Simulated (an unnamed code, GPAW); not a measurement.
# Cost against accuracy in the optics of TiO2 (model structure), part 2 of 2

How far do the settings move the optical read-outs of TiO2 (model structure)? The cell was made here by substitution or stacking, whether or not such a phase is known. The cell is first relaxed with the unnamed code.

GPAW 26.7.0; DFT, RPBE, plane-wave PAW (GPAW data sets), scalar-relativistic, RPA, optical limit.

So far. Step 3 (Ground state): There is a gap, 2.73 eV on this mesh (points off the mesh can give less), so no carriers' term is needed. Step 6 (Broadening, 0.02 eV): The static polarisability stays at 1.97 Å.

## (7) Local-field cutoff, 20 eV

The size of the dielectric matrix is changed.

File df.py:

```python
from gpaw.response.df import DielectricFunction

df = DielectricFunction('full.gpw', frequencies={'type': 'nonlinear', 'domega0': 0.03, 'omega2': 8},
                        ecut=20,
                        eta=0.1,
                        nbands=42,
                        truncation='2D',
                        txt='df.txt')
for direction in ['z']:
    df.get_polarizability(xc='RPA', direction=direction, filename=f'df_{direction}.csv')
```

On the command line:

```sh
> OMP_NUM_THREADS=1 python df.py
```

Numbers of over 12 decimals in the logs are rounded to 6 here.

Log:

```text
Using integrator: PointIntegrator
NonLinearFrequencyDescriptor(from 0.000 to 85.358 eV, 526 points)
Nonperiodic BCs:  [False False  True]
Using integrator: PointIntegrator
NonLinearFrequencyDescriptor(from 0.000 to 85.358 eV, 526 points)
Nonperiodic BCs:  [False False  True]

Calculating chi0 body with:
    Ground state adapter containing:
    Number of spins: 1
    Number of kpoints: 576
    Number of irreducible kpoints: 61
    Number of completely occupied states: 12
    Number of partially occupied states: 12

    Linear response parametrization:
    q_c: [0.0, 0.0, 0.0]
[...]
Calculating chi0 optical extensions with:
    Ground state adapter containing:
    Number of spins: 1
    Number of kpoints: 576
    Number of irreducible kpoints: 61
    Number of completely occupied states: 12
    Number of partially occupied states: 12

    Linear response parametrization:
    Number of frequency points: 526
    Planewave cutoff: 20.0
    Number of bands: 42
    Number of planewaves: 13
    Broadening (eta): 0.1
Integrating chi0 head and wings.

Symmetries of q_c:
    Direct symmetries (Uq -> q): 6
    Indirect symmetries (TUq -> q): 6
In total 12 allowed symmetries.

61 groups of equivalent kpoints. 89.409722% reduction.

Integral kind: spectral function wings
```

The local-field cutoff is low, so local fields may not be converged.

The Im polarisability per area has structure finer than the step of the table below, so its rows give means over 0.5 eV, whole bins alone (the curve runs from 0 to 19.9 eV). Peaks (eV: height): base run 11.79: 0.338, 15.05: 0.238, 17.94: 0.168, 19.81: 0.201; local-field cutoff, 20 eV 11.63: 0.352, 15.05: 0.195, 17.94: 0.166, 19.69: 0.196.

The runs together. Im polarisability per area against photon energy; means over each step:

```
photon energy (eV)  base run (Å)  local-field cutoff, 20 eV (Å)
               0.5        7.3e-5                         7.9e-5
               1.0        1.5e-4                         1.6e-4
               1.5        2.3e-4                         2.5e-4
               2.0        3.2e-4                         3.6e-4
               2.5        4.4e-4                         5.1e-4
               3.0        7.5e-4                         9.8e-4
               3.5       0.00146                        0.00260
               4.0       0.00218                        0.00339
               4.5       0.00385                        0.00738
               5.0       0.00528                        0.00881
               5.5       0.00812                         0.0122
               6.0       0.00830                         0.0100
               6.5        0.0122                         0.0153
               7.0        0.0108                         0.0119
               7.5        0.0189                         0.0204
               8.0        0.0605                         0.0517
               8.5        0.0452                         0.0446
               9.0        0.0532                         0.0655
               9.5        0.0434                         0.0492
              10.0        0.0360                         0.0449
              10.5        0.0589                         0.0777
              11.0        0.0999                          0.143
              11.5         0.222                          0.304
              12.0         0.314                          0.245
              12.5         0.191                          0.152
              13.0         0.149                          0.131
              13.5         0.158                          0.146
              14.0         0.183                          0.165
              14.5         0.176                          0.154
              15.0         0.221                          0.183
              15.5         0.194                          0.154
              16.0         0.132                          0.118
              16.5         0.133                          0.114
              17.0         0.127                          0.123
              17.5         0.137                          0.136
              18.0         0.153                          0.149
              18.5         0.132                          0.127
              19.0         0.147                          0.133
              19.5         0.180                          0.171
```

## (8) Scissors of 1 eV

The gap is opened by hand; the transitions move up and the static response falls.

File df.py:

```python
from gpaw.response.df import DielectricFunction

df = DielectricFunction('full.gpw', frequencies={'type': 'nonlinear', 'domega0': 0.03, 'omega2': 8},
                        ecut=80,
                        eta=0.1,
                        nbands=42,
                        truncation='2D',
                        eshift=1,
                        txt='df.txt')
for direction in ['x']:
    df.get_polarizability(xc='RPA', direction=direction, filename=f'df_{direction}.csv')
```

On the command line:

```sh
> OMP_NUM_THREADS=1 python df.py
```

Log:

```text
Using integrator: PointIntegrator
NonLinearFrequencyDescriptor(from 0.000 to 85.358 eV, 526 points)
Nonperiodic BCs:  [False False  True]
Using integrator: PointIntegrator
NonLinearFrequencyDescriptor(from 0.000 to 85.358 eV, 526 points)
Nonperiodic BCs:  [False False  True]

Calculating chi0 body with:
    Ground state adapter containing:
    Number of spins: 1
    Number of kpoints: 576
    Number of irreducible kpoints: 61
    Number of completely occupied states: 12
    Number of partially occupied states: 12

    Linear response parametrization:
    q_c: [0.0, 0.0, 0.0]
[...]
Calculating chi0 optical extensions with:
    Ground state adapter containing:
    Number of spins: 1
    Number of kpoints: 576
    Number of irreducible kpoints: 61
    Number of completely occupied states: 12
    Number of partially occupied states: 12

    Linear response parametrization:
    Number of frequency points: 526
    Planewave cutoff: 80.0
    Number of bands: 42
    Number of planewaves: 231
    Broadening (eta): 0.1
Integrating chi0 head and wings.

Symmetries of q_c:
    Direct symmetries (Uq -> q): 6
    Indirect symmetries (TUq -> q): 6
In total 12 allowed symmetries.

61 groups of equivalent kpoints. 89.409722% reduction.

Integral kind: spectral function wings
```

Read-outs, printed or worked out from the files:

| Quantity | Value |
| --- | --- |
| static polarisability along x | 1.671 Å |
| strongest absorbance peak | 7.972 eV |
| peak absorbance | 15.99 % |

The absorbance of the free sheet has structure finer than the step of the table below, so its rows give means over 0.5 eV, whole bins alone (the curve runs from 0 to 19.9 eV). Peaks (eV: height): base run 4.33: 9.18, 6.99: 14.3, 7.79: 11.3, 9.48: 5.85, 17.83: 5.12; scissors of 1 eV 5.37: 11.1, 7.97: 16.0, 8.77: 12.5, 10.45: 6.42, 18.85: 5.34.

The runs together. Absorbance of the free sheet against photon energy; means over each step:

```
photon energy (eV)  base run (%)  scissors of 1 eV (%)
               0.5       0.00281               0.00149
               1.0        0.0117               0.00593
               1.5        0.0314                0.0146
               2.0        0.0779                0.0300
               2.5         0.269                0.0589
               3.0          2.15                 0.123
               3.5          4.27                 0.381
               4.0          5.13                  2.84
               4.5          7.91                  5.44
               5.0          6.71                  6.35
               5.5          7.29                  9.50
               6.0          10.7                  7.96
               6.5          12.0                  8.52
               7.0          13.1                  12.3
               7.5          9.68                  13.6
               8.0          7.53                  14.7
               8.5          5.02                  10.8
               9.0          3.84                  8.38
               9.5          4.58                  5.58
              10.0          2.23                  4.26
              10.5          1.42                  5.03
              11.0          1.17                  2.46
              11.5          1.13                  1.55
              12.0          1.41                  1.28
              12.5          1.78                  1.23
              13.0          1.93                  1.53
              13.5          2.20                  1.92
              14.0          2.55                  2.08
              14.5          2.91                  2.36
              15.0          3.54                  2.73
              15.5          3.75                  3.11
              16.0          3.62                  3.76
              16.5          3.66                  4.00
              17.0          4.19                  3.84
              17.5          4.47                  3.89
              18.0          4.84                  4.43
              18.5          4.69                  4.72
              19.0          4.48                  5.10
              19.5          4.43                  4.94
```

The static polarisability goes from 1.97 to 1.67 Å and the strongest peak goes from 6.98 to 7.97 eV.

## (9) The ladder

Missteps, static runs and runs along another axis are left out of this table.

The runs compared:

```
no.                                    run  static polarisability along x (Å)
  1               dielectric function, RPA                              1.970
  2  broadening, 0.02 eV (k not converged)                              1.970
  3                       scissors of 1 eV                              1.671
```

## (10) Outcome

| Item | Value |
| --- | --- |
| static polarisability along x | 1.97 Å |
| strongest absorbance peak | 6.98 eV |
| peak absorbance | 14.3 % |

The static polarisability moves most in “scissors of 1 eV” (-15 %). It changes by under 1 % in “broadening, 0.02 eV”. In the base run the highest peak of the absorbance is 14.3 % of normally incident light, at 6.98 eV (E ∥ x, up to 20 eV). Across the runs of step 9 the static polarisability along x runs from 1.67 Å (scissors of 1 eV) to 1.97 Å (broadening, 0.02 eV (k not converged)). Excitons and phonon-assisted transitions are missing; RPBE gaps are as a rule too small, which pulls the onset down and the polarisability up. The sum runs over mesh points, so small or evenly spaced maxima can still be ripples of the mesh. GPAW gives the polarisability directly, with the Coulomb interaction cut off across the sheet. In this version of GPAW the matrix elements of the optical limit are incomplete, which can lower ε − 1 by up to a tenth where first-row anions or d states rule, and shift it by more in d metals.

[Machine, clock and banner lines and Python warnings are left out of the logs.]

[Logs are printed without paths, hosts, clocks, repeated set-up lines and the standing remarks that a program may print on its own settings, such as how far it seeks lower states.]

[Hosts, paths, dates, database ids (printed as entryN), source tags and the programs' standing remarks are cut or masked in the printed files.]
